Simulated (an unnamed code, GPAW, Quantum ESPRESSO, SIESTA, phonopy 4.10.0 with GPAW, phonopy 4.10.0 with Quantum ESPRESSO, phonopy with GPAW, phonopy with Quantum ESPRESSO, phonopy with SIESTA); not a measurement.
# Nickel (Fm-3m): bases and programs for finite displacements

How far do programs and bases agree on the phonons of Nickel (Fm-3m)?

Method: DFT PBE, scalar-relativistic, plane waves, JTH PAW pseudopotentials, collinear spin (first level), in Quantum ESPRESSO 7.5.

### 1. The starting structure

Symmetry: Fm-3m, No. 225, cubic system. Conventional cell: a = 3.524 Å, b = 3.524 Å, c = 3.524 Å, α = 90.00°, β = 90.00°, γ = 90.00°. Nearest to Ni lie 12 Ni at 2.49 Å.

### 2. A probe with smearing

A cheap run with smearing and empty bands tells whether the crystal has a gap and keeps its moments, which sets the smearing width and the k meshes later on.

This step: DFT PBE, scalar-relativistic, plane waves, PAW; PAW set soft_1 (unnamed code).

input.yaml reads:

```yaml
crystal:
  lattice:
    - [0.0, 1.761935, 1.761935]
    - [1.761935, 0.0, 1.761935]
    - [1.761935, 1.761935, 0.0]
  atoms:
    - { symbol: Ni, position: [0.0, 0.0, 0.0], spin: 2.0 }
kpoints:
  mp_grid: { grid: [8, 8, 8] }
hamiltonian:
  xc: pbe
  pseudopotentials: { kind: paw, paw: { folder: soft_1 } }
scf:
  occupations: { method: gaussian, width: 0.1 }
output:
  forces: true
  stress: true
  eigenvalues: true
  populations: true
magnetization:
  spin_polarized: true
```

On the command line:

```sh
> dft run input.yaml --threads 4 --pin off --max-ram 9216MiB --backend cpu --events-out ev --progress --plain --runs-dir out
```

Numbers of over 12 decimals in the logs are rounded to 6 here.

What it wrote:

```text
Engine: dft, aarch64-unknown-linux-gnu
Pseudopotentials: kind: paw
Pseudopotential: Ni, paw, valence charge 18, recommended cutoff 420 eV (normal), soft_1/Ni.paw
Functional definition: PBE
  parameter kappa = 0.804
  parameter beta = 0.066725
  exchange = pbe_x(kappa = kappa, mu = beta*pi^2/3)
  correlation = pbe_c(beta = beta)
Crystal: 1 atoms, lattice volume = 10.940 Å³
Basis set: ecut = 420 eV, 181 PW (Γ), exchange–correlation on 36×36×36 points (8 copies of the dense FFT grid, shifted against one another)
Bands: 14, of which v1, the nominal top of the filled ones, is band 9 counted from 1 (8 counted from 0)
Symmetry: 48 space group operations
Space group: Fm-3m (ITA 225), of the structure as read, at distance tolerance 2.2e-5 Å
Magnetic group: BNS 225.116 (UNI 1618), of the structure as read, at distance tolerance 2.2e-5 Å
k-points: 29 of 512
[...]
--- Forces (eV/Å), atoms counted from 1 ---
  atom   1  Ni    -0.00000000     0.00000000     0.00000000
  max |Σ_I F_I| component: 1.40e-31 eV/Å
--- Stress (GPa, compression-positive) ---
       -0.597104      -0.000000      -0.000000
       -0.000000      -0.597104      -0.000000
        0.000000       0.000000      -0.597104
  P = ⅓ Tr σ = -0.5971 GPa (-5.971 kbar)
--- Band table (eV; the first three rows and the last of 58) ---
  k-point 0 ↑: bands = [... 5 lower, 15.3235, 15.3235, 15.3235, 16.5045, 16.5045, 41.2843, 45.1554, 45.1554, ... 1 higher]
  k-point 1 ↑: bands = [... 5 lower, 15.1821, 15.4437, 15.4437, 16.4627, 16.4627, 38.3682, 42.3103, 44.0393, ... 1 higher]
  k-point 2 ↑: bands = [... 5 lower, 15.0053, 15.5531, 15.5531, 16.5696, 16.5696, 32.0658, 41.3806, 42.9119, ... 1 higher]
  k-point 28 ↓: bands = [... 5 lower, 15.3609, 15.3609, 17.0754, 18.2412, 25.6354, 25.6354, 27.8597, 28.9052, ... 1 higher]
--- Löwdin populations: 1 site ---
  site symbol       q [e]    m [muB]
     0     Ni     17.7687     0.7310
  spilling = 0.012850 (of n_electrons = 18.000000)
[key lines of the parts left out:]
SCF converged after 10 iterations
Magnetization: 0.6992 μB (9.3496 up, 8.6504 down)
Free energy (F): -5839.729682 eV
Fermi energy:    17.830172 eV
```

Wall time 0.48 s (4 threads of Arm Neoverse V2, shared host); peak memory 0.2 GiB; 1.3 s of CPU time.

Numbers from this step:

```yaml
site_moments: 0.7375 μB
pressure: -0.5971 GPa
volume_per_atom: 10.94 Å³
gap_on_the_k_mesh: 0 eV
```

No gap opens on this mesh, so smearing is kept; the start stands at -0.60 GPa.

### 3. The level's own cell, Quantum ESPRESSO PBE

A level has its own equilibrium cell, which is sought here; levels that aren't relaxed below take the first one's cell. Plane waves with collinear spin potentials: the basis doesn't move with the atoms and converges with the cutoff.

This step: DFT PBE, scalar-relativistic, plane waves, JTH PAW pseudopotentials, collinear spin (Quantum ESPRESSO 7.5).

relax.py reads:

```python
import os
import numpy as np
from ase.io import read, write
from ase.calculators.espresso import Espresso, EspressoProfile
from ase.constraints import FixSymmetry
from ase.optimize import BFGS
from ase.filters import FrechetCellFilter

moments = [0.89]
def calculator(label):
    return Espresso(profile=EspressoProfile(command='mpirun -n 4 pw.x -nk 4', pseudo_dir=os.path.abspath('pseudo')), directory=label,
                    pseudopotentials={'Ni': 'Ni.upf'}, kpts=(20, 20, 20),
                    input_data=dict(ecutwfc=68.0, ecutrho=340.0, occupations='smearing', smearing='fd', degauss=0.00735, conv_thr=1e-10,
                                    mixing_beta=0.4, electron_maxstep=200, tprnfor=True, tstress=True))

atoms = read('POSCAR')
atoms.set_initial_magnetic_moments(moments)
atoms.set_constraint(FixSymmetry(atoms, symprec=1e-3))
atoms.calc = calculator('relax')
opt = BFGS(FrechetCellFilter(atoms), trajectory='relax.traj')
if not opt.run(fmax=0.002, steps=80):
    raise RuntimeError('relaxation not converged')
print('cell', atoms.cell.cellpar().round(4), 'volume per atom', round(atoms.get_volume() / len(atoms), 4))
```

POSCAR reads:

```
Ni
 1.0000000000000000
     0.0000000000000000    1.7619350000000000    1.7619350000000000
     1.7619350000000000    0.0000000000000000    1.7619350000000000
     1.7619350000000000    1.7619350000000000    0.0000000000000000
 Ni 
   1
Direct
  0.0000000000000000  0.0000000000000000 -0.0000000000000000
```

On the command line:

```sh
> python relax.py
```

What it wrote:

```text
[clock times left out]
Step          Energy          fmax
BFGS:    0    -5838.964677        0.509393
BFGS:    1    -5838.959493        0.202856
BFGS:    2    -5838.952232        0.006412
BFGS:    3    -5838.952396        0.002500
BFGS:    4    -5838.952396        0.000310
cell [ 2.4621  2.4621  2.4621 60.     60.     60.    ] volume per atom 10.5532
```

Step by step:

```tsv
step	energy less that of the first step (eV)	volume (Å³)
1	0.0000	10.94
2	0.0052	10.70
3	0.0124	10.55
4	0.0123	10.55
5	0.0123	10.55
```

```tsv
conventional cell, symmetrised	before	after	change
a (Å)	3.524	3.482	-1.2 %
b (Å)	3.524	3.482	-1.2 %
c (Å)	3.524	3.482	-1.2 %
volume (Å³/atom)	10.94	10.55	-3.5 %
```

Final coordinates:

```
CELL_PARAMETERS angstrom
0.00000 1.74094 1.74094
1.74094 0.00000 1.74094
1.74094 1.74094 0.00000
ATOMIC_POSITIONS crystal
Ni 0.00000 0.00000 0.00000
```

Worked out from the results:

- volume per atom: 10.55 Å³
- site moments: 0.655 μB

The energy was lower at 10.9 Å³ than at the end (10.6 Å³): at this cutoff Pulay stress pulls the cell too small.

### 4. Displaced cells, Quantum ESPRESSO PBE (own cell)

Moving one atom of a 2×2×2 supercell by 0.02 Å and reading all forces gives a row of force constants; symmetry keeps the number of cells small.

forces.py reads:

```python
import os
import numpy as np
from ase.io import read, write
from ase.calculators.espresso import Espresso, EspressoProfile
from glob import glob

moments = [0.89]
def calculator(label):
    return Espresso(profile=EspressoProfile(command='mpirun -n 4 pw.x -nk 4', pseudo_dir=os.path.abspath('pseudo')), directory=label,
                    pseudopotentials={'Ni': 'Ni.upf'}, kpts=(8, 8, 8),
                    input_data=dict(ecutwfc=50.0, ecutrho=250.0, occupations='smearing', smearing='fd', degauss=0.00735, conv_thr=1e-10,
                                    mixing_beta=0.4, electron_maxstep=200, tprnfor=True, tstress=False))

forces = []
for name in sorted(glob('POSCAR-*')):
    atoms = read(name, format='vasp')
    atoms.set_initial_magnetic_moments(np.repeat(moments, 8))
    atoms.calc = calculator(name.replace('POSCAR', 'disp'))
    forces.append(atoms.get_forces())
    print(name, 'energy', round(atoms.get_potential_energy(), 6), 'eV  largest force', round(float(abs(forces[-1]).max()), 5), 'eV/A', flush=True)
np.save('forces.npy', np.array(forces))
```

POSCAR reads:

```
Ni
 1.0000000000000000
     0.0000000000000000    1.7409415000000006    1.7409414999999997
     1.7409414999999999    0.0000000000000000    1.7409414999999997
     1.7409414999999999    1.7409415000000006    0.0000000000000000
 Ni 
   1
Direct
  0.0000000000000000  0.0000000000000000 -0.0000000000000000
```

displace.py reads:

```python
import phonopy
from phonopy.interface.calculator import read_crystal_structure, write_supercells_with_displacements

cell, info = read_crystal_structure('POSCAR', interface_mode='vasp')
cell.magnetic_moments = [0.89]
ph = phonopy.Phonopy(cell, supercell_matrix=[2, 2, 2], primitive_matrix='P')
ph.generate_displacements(distance=0.02)
write_supercells_with_displacements('vasp', ph.supercell, ph.supercells_with_displacements)
ph.save('phonopy_disp.yaml')
print(len(ph.supercells_with_displacements), 'displaced supercells of', len(ph.supercell), 'atoms')
```

On the command line:

```sh
> python displace.py
> python forces.py
```

What it wrote:

```text
POSCAR-001 energy -46708.769285 eV  largest force 0.15114 eV/A
```

The largest force component is 0.15 eV/Å. The forces are taken at 50 Ry, well under the cutoff of the relaxation, so they carry a larger basis error.

### 5. Force constants by phonopy, Quantum ESPRESSO PBE (own cell)

Forces over shifts give the constants, symmetry fills in the rest, and the drift of the forces is removed so that the acoustic modes vanish at Γ. Only wavevectors that fit the supercell are exact.

phonons.py reads:

```python
import numpy as np
import phonopy

ph = phonopy.load('phonopy_disp.yaml', produce_fc=False, is_nac=False)
f = np.load('forces.npy')
ph.forces = f - f.mean(axis=1, keepdims=True)
ph.produce_force_constants()
ph.symmetrize_force_constants()
ph.run_mesh([2, 2, 2], is_gamma_center=True)
for q, w, x in zip(ph.mesh.qpoints, ph.mesh.weights, ph.mesh.frequencies):
    print('q', np.round(q, 4), 'weight', w, 'THz', np.round(x, 3))
ph.run_mesh([15, 15, 15], is_gamma_center=True)
ph.run_thermal_properties(temperatures=[100, 300], cutoff_frequency=0.05)
for t, F, S, C in zip(*ph.thermal_properties.thermal_properties):
    print(f'T {t:.0f} K  F {F:.3f} kJ/mol  S {S:.3f} J/K/mol  Cv {C:.3f} J/K/mol')
```

On the command line:

```sh
> python phonons.py
```

What it wrote:

```text
q [0. 0. 0.] weight 1 THz [-0. -0.  0.]
q [-0.5  0.   0. ] weight 4 THz [4.601 4.601 9.588]
q [-0.5 -0.5  0. ] weight 3 THz [6.751 6.751 9.265]
T 100 K  F 3.663 kJ/mol  S 6.192 J/K/mol  Cv 12.232 J/K/mol
T 300 K  F 0.206 kJ/mol  S 26.563 J/K/mol  Cv 22.728 J/K/mol
```

Numbers from this step:

```
share of modes beyond 3i cm⁻¹ on the dense interpolated mesh       : 0
lowest frequency on the path                                       : 0 cm⁻¹
lowest mode on the q mesh (acoustic ones at the zone centre apart) : 153.5 cm⁻¹
```

Frequencies (cm⁻¹) at each irreducible wavevector; negative means imaginary. Frequencies by wavevector:

```tsv
q (fractions)	star	mode 1	mode 2	mode 3
0 0 0	1	0	0	0
-0.5 0 0	4	153.5	153.5	319.8
-0.5 -0.5 0	3	225.2	225.2	309.1
```

Phonopy, no LO-TO term. Phonon branches along the path, in cm⁻¹:

```tsv
point	branch 1	branch 2	branch 3
Γ	0	0	0
halfway	160	160	219
X	225	225	309
halfway	220	237	304
U	206	262	287
jump to K	206	262	287
halfway	118	176	242
Γ	0	0	0
halfway	108	108	226
L	154	154	320
halfway	183	220	302
W	226	271	271
halfway	225	240	298
X	225	225	309
```

The phonon branches as a text plot (rows in cm⁻¹):

```
    313 |            **                         ******          *
    300 |          **  **                      *      *      ***
    286 |         *      *   *                         **   *
    273 |        *        *** *               *          ***
    260 |                *  *  *             *          ** **
    247 |       *       *    *  *                      *     *
    233 |             **                                      **
    220 |      *   ******     *  *          *         *  ********
    207 |         *      *     *                     * **
    193 |     *  *        **               *
    180 |       *           *   * *                 ***
    167 |                    *                     **
    153 |    * *              *  *        *     ****
    140 |     *                *   *           *
    127 |                         *      *   **
    113 |   **                  *           *
    100 |                        *  *      *
     87 |  **                     **    *
     73 |                                 *
     60 |  *                       **    *
     47 | *                         ***
     33 | *                          ** *
     20 |                            **
      7 |*                             *
         Γ           X  U|K            Γ         L        W     X
```

The lowest mode on the 2×2×2 mesh, acoustic ones at Γ apart, lies at 153 cm⁻¹.

### 6. Relaxing the cell, GPAW PBE

A level has its own equilibrium cell, which is sought here; levels that aren't relaxed below take the first one's cell. Plane waves don't move with the atoms and converge with the cutoff; the PAW setups add fixed atomic parts.

This step: DFT PBE, scalar-relativistic, plane waves, GPAW PAW setups, collinear spin (GPAW 26.7.0).

relax.py reads:

```python
import os
import numpy as np
from ase.io import read, write
from gpaw import GPAW, PW, FermiDirac
from ase.constraints import FixSymmetry
from ase.optimize import BFGS
from ase.filters import FrechetCellFilter

moments = [0.89]
def calculator(label):
    return GPAW(mode=PW(650), xc='PBE', kpts={'size': (20, 20, 20), 'gamma': True}, occupations=FermiDirac(0.1),
                convergence={'forces': 1e-4, 'density': 1e-7}, maxiter=200, txt=label + '.txt')

atoms = read('POSCAR')
atoms.set_initial_magnetic_moments(moments)
atoms.set_constraint(FixSymmetry(atoms, symprec=1e-3))
atoms.calc = calculator('relax')
opt = BFGS(FrechetCellFilter(atoms), trajectory='relax.traj')
if not opt.run(fmax=0.002, steps=80):
    raise RuntimeError('relaxation not converged')
print('cell', atoms.cell.cellpar().round(4), 'volume per atom', round(atoms.get_volume() / len(atoms), 4))
```

POSCAR is that of step 4.

On the command line:

```sh
> mpirun -n 4 gpaw python relax.py
```

What it wrote:

```text
[clock times left out]
Step          Energy          fmax
BFGS:    0       -7.302145        0.627091
BFGS:    1       -7.313471        0.218800
BFGS:    2       -7.315144        0.012750
BFGS:    3       -7.315150        0.000280
cell [ 2.4969  2.4969  2.4969 60.     60.     60.    ] volume per atom 11.0077
cell [ 2.4969  2.4969  2.4969 60.     60.     60.    ] volume per atom 11.0077
cell [ 2.4969  2.4969  2.4969 60.     60.     60.    ] volume per atom 11.0077
cell [ 2.4969  2.4969  2.4969 60.     60.     60.    ] volume per atom 11.0077
```

Step by step:

```tsv
step	energy less that of the first step (eV)	volume (Å³)
1	0.0000	10.55
2	-0.0113	10.84
3	-0.0130	11.00
4	-0.0130	11.01
```

```tsv
conventional cell, symmetrised	before	after	change
a (Å)	3.482	3.531	+1.4 %
b (Å)	3.482	3.531	+1.4 %
c (Å)	3.482	3.531	+1.4 %
volume (Å³/atom)	10.55	11.01	+4.3 %
```

The relaxed structure:

```cif
data_structure
_symmetry_space_group_name_H-M 'P 1'
_symmetry_Int_Tables_number 1
_cell_length_a 2.4969
_cell_length_b 2.4969
_cell_length_c 2.4969
_cell_angle_alpha 60.000
_cell_angle_beta 60.000
_cell_angle_gamma 60.000
_cell_volume 11.01
loop_
_atom_site_label
_atom_site_type_symbol
_atom_site_fract_x
_atom_site_fract_y
_atom_site_fract_z
_atom_site_occupancy
Ni1 Ni 0.00000 0.00000 0.00000 1
```

Numbers from this step:

```
volume per atom : 11.01 Å³
site moments    : 0.675 μB
```

Its volume is 4.3 % above that of the first level, more than one functional should allow: the basis or the potentials of one of the two are at fault. The cutoff is raised for this step, since the stress converges more slowly than the forces and a low one would shrink the cell.

### 7. Forces on displaced supercells, GPAW PBE (own cell)

forces.py reads:

```python
import os
import numpy as np
from ase.io import read, write
from gpaw import GPAW, PW, FermiDirac
from glob import glob
from ase.parallel import parprint, world

moments = [0.89]
def calculator(label):
    return GPAW(mode=PW(600), xc='PBE', kpts={'size': (8, 8, 8), 'gamma': True}, occupations=FermiDirac(0.1),
                convergence={'forces': 1e-4, 'density': 1e-7}, maxiter=200, txt=label + '.txt')

forces = []
for name in sorted(glob('POSCAR-*')):
    atoms = read(name, format='vasp')
    atoms.set_initial_magnetic_moments(np.repeat(moments, 8))
    atoms.calc = calculator(name.replace('POSCAR', 'disp'))
    forces.append(atoms.get_forces())
    parprint(name, 'energy', round(atoms.get_potential_energy(), 6), 'eV  largest force', round(float(abs(forces[-1]).max()), 5), 'eV/A', flush=True)
if world.rank == 0:
    np.save('forces.npy', np.array(forces))
```

POSCAR reads:

```
Ni
 1.0000000000000000
     0.0000000000000000    1.7655854000000002    1.7655854000000004
     1.7655854000000009    0.0000000000000000    1.7655854000000009
     1.7655854000000009    1.7655854000000004    0.0000000000000000
 Ni 
   1
Direct
  0.0000000000000000  0.0000000000000000  0.0000000000000000
```

displace.py is that of step 4.

On the command line:

```sh
> python displace.py
> mpirun -n 4 gpaw python forces.py
```

What it wrote:

```text
POSCAR-001 energy -58.300964 eV  largest force 0.13346 eV/A
```

Worked out from the results:

```
net force left over, by displaced cell : 0 eV/Å
```

The largest force component is 0.13 eV/Å.

### 8. From forces to phonons, GPAW PBE (own cell)

phonons.py is that of step 5.

On the command line:

```sh
> python phonons.py
```

What it wrote:

```text
q [0. 0. 0.] weight 1 THz [-0. -0.  0.]
q [-0.5  0.   0. ] weight 4 THz [4.447 4.447 8.919]
q [-0.5 -0.5  0. ] weight 3 THz [6.371 6.371 8.624]
T 100 K  F 3.415 kJ/mol  S 6.873 J/K/mol  Cv 13.093 J/K/mol
T 300 K  F -0.263 kJ/mol  S 27.861 J/K/mol  Cv 22.969 J/K/mol
```

Worked out from the results:

- lowest mode on the q mesh (acoustic ones at the zone centre apart): 148.3 cm⁻¹

Frequencies (cm⁻¹) at each irreducible wavevector; negative means imaginary. Frequencies by wavevector:

```tsv
q (fractions)	star	mode 1	mode 2	mode 3
0 0 0	1	0	0	0
-0.5 0 0	4	148.3	148.3	297.5
-0.5 -0.5 0	3	212.5	212.5	287.7
```

Phonopy, no LO-TO term. The phonon branches at the labelled points (cm⁻¹):

```tsv
point	branch 1	branch 2	branch 3
Γ	0	0	0
halfway	151	151	204
X	212	212	288
halfway	208	223	283
U	195	246	268
jump to K	195	246	268
halfway	115	166	226
Γ	0	0	0
halfway	105	105	210
L	148	148	298
halfway	175	208	282
W	213	254	254
halfway	213	225	278
X	212	212	288
```

The phonon branches as a text plot (rows in cm⁻¹):

```
    291 |           ***                         ******         **
    279 |          *   **                      *      *      **
    267 |         *      *  **                         **   *
    254 |        *        **  *               *          ***
    242 |                *  *  *             *          **  *
    229 |       *       *    *  *                      *     *
    217 |           ****                                  *******
    205 |      *   *   **     *  *          *         * **
    192 |         *      *     *                     * *
    180 |     *  *        ***              *          *
    167 |       *            *  * *                 **
    155 |      *                          *       ***
    143 |    *                *  *             ***
    130 |     *                *   *          *
    118 |                       * *      *   *
    105 |   **                              *
     93 |                        * **      *
     81 |  **                     *     *
     68 |                                 *
     56 |  *                       **    *
     43 | *                         *** *
     31 | *                          **
     19 |                            **
      6 |*                             *
         Γ           X  U|K            Γ         L        W     X
```

The highest mode goes from 320 cm⁻¹ in the first level to 298 cm⁻¹, in a cell 4.3 % larger, which alone would push it that way.

(Part 1 of 2 ends here.)

[Host names and launcher messages were left out of these logs when they were recorded.]

[Logs are printed without paths, hosts, clocks, repeated set-up lines and the standing remarks that a program may print on its own settings, such as how far it seeks lower states.]

[Hosts, paths, dates, database ids (printed as entryN), source tags and the programs' standing remarks are cut or masked in the printed files.]
